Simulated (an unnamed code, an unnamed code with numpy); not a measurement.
## Band extrema and thermoelectric coefficients of BaTiO3

The structure is tetragonal, space group P4mm (No. 99). Conventional cell: a = 3.955 Å, b = 3.955 Å, c = 4.045 Å, α = 90.00°, β = 90.00°, γ = 90.00°. Nearest to Ba lie 12 O at 2.77 to 2.88 Å. Ti has 6 O at 1.84 to 2.20 Å nearest. Nearest to O lie 2 Ti at 1.84 to 2.20 Å and 4 Ba at 2.80 Å. Nearest to O lie 2 Ti at 1.98 Å and 4 Ba at 2.77 to 2.88 Å. Farther neighbours and most contacts between anions are not listed.

```yaml
method: DFT PBEsol, scalar-relativistic, plane waves, PAW; PAW set soft_1
program: the unnamed code and the unnamed code with numpy post-processing
settings_of_one_run: cutoff 600 eV, 6×6×6 k-mesh, fixed occupations, PAW set soft 1
cost: 7 runs, 73 s in all on 4 threads of Arm Neoverse V2, shared host (the runs of this entry)
notes: The database entry behind the starting cell differs from later determinations by our own check (c/a about 0.6 % short). Semilocal functionals usually give gaps that are too small, and light masses that are too light along with them. Spin–orbit coupling is left out, which can shift and split bands of the heavier elements. A zone-centre mode is imaginary: this structure is unstable and would distort.
gap: 1.853 eV, indirect
valence_band_maximum: A
conduction_band_minimum: Γ
electron_masses_m: 0.404, 0.404, 7.65
hole_masses_m: 0.804, 0.804, 22.4
seebeck_coefficient_at_300_k_n_type_1e19_cm_minus3_x_y_z: -321, -321, -298 µV/K
seebeck_coefficient_at_300_k_p_type_1e19_cm_minus3_x_y_z: 446, 446, 371 µV/K
```

BaTiO3 has an indirect gap of 1.85 eV at this level, from A to Γ, with conductivity masses of 0.59 mₑ (from the curvature) for electrons and 1.2 mₑ for holes. The conduction valley is strongly anisotropic: its heaviest mass is 19 times its lightest.

[Launcher and loader lines and one remark on files are left out of these logs.]

[Logs are printed without paths, hosts, clocks, repeated set-up lines and the standing remarks that a program may print on its own settings, such as how far it seeks lower states.]

[Hosts, paths, dates, database ids (printed as entryN), source tags and the programs' standing remarks are cut or masked in the printed files.]
